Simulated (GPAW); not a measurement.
Planning a run of GPAW 26.7.0 on K2Te (Fm-3m). The input:

```python
import json
import numpy as np
from gpaw.mpi import world
from gpaw.response.g0w0 import G0W0

gw = G0W0('full.gpw',
    filename='gw',
    kpts=[0, 7],
    bands=(10, 14),
    ecut=39,
    nbands=74,
    integrate_gamma='WS',
    ppa=True)
gw.calculate()
res = {mode: {k: v for k, v in r.items() if k != 'sigma_eskwn'}
       for mode, r in gw.all_results.items()}

if world.rank == 0:
    with open('result.json', 'w') as f:
        json.dump(res, f, default=lambda x: x.tolist())
```

The database entry behind the starting cell differs from later determinations by our own check (0.1 to 0.3 % short, probably kX units), so it need not match the best structure at ambient conditions.

```sh
mpirun -n 4 gpaw python run.py
```

The stored states that it reads are on a 4×4×4 mesh. It takes space group Fm-3m (No. 225, cubic). Conventional cell: a = 8.152 Å, b = 8.152 Å, c = 8.152 Å, α = 90.00°, β = 90.00°, γ = 90.00°. K has 4 Te at 3.53 Å nearest. Nearest to Te lie 8 K at 3.53 Å. Farther neighbours and most contacts between anions are not listed.

Q: Estimate wall time and host memory on 4 MPI ranks of Arm Neoverse V1, shared host.

It took 33 s; on shared hardware allow 16 s to 66 s. Peak host memory was 1.4 GiB.

The screening grows as filled bands × empty bands × pairs of k points, times the square of the screening basis for the matrix.

[Paths, hosts, dates, memory and timing lines, banners, echoed tables and standing remarks are left out of the program output.]

[Logs are printed without paths, hosts, clocks, repeated set-up lines and the standing remarks that a program may print on its own settings, such as how far it seeks lower states.]

[Runs of the session that timed out or met a known fault of the program may be left out.]

[Hosts, paths, dates, database ids (printed as entryN), source tags and the programs' standing remarks are cut or masked in the printed files.]
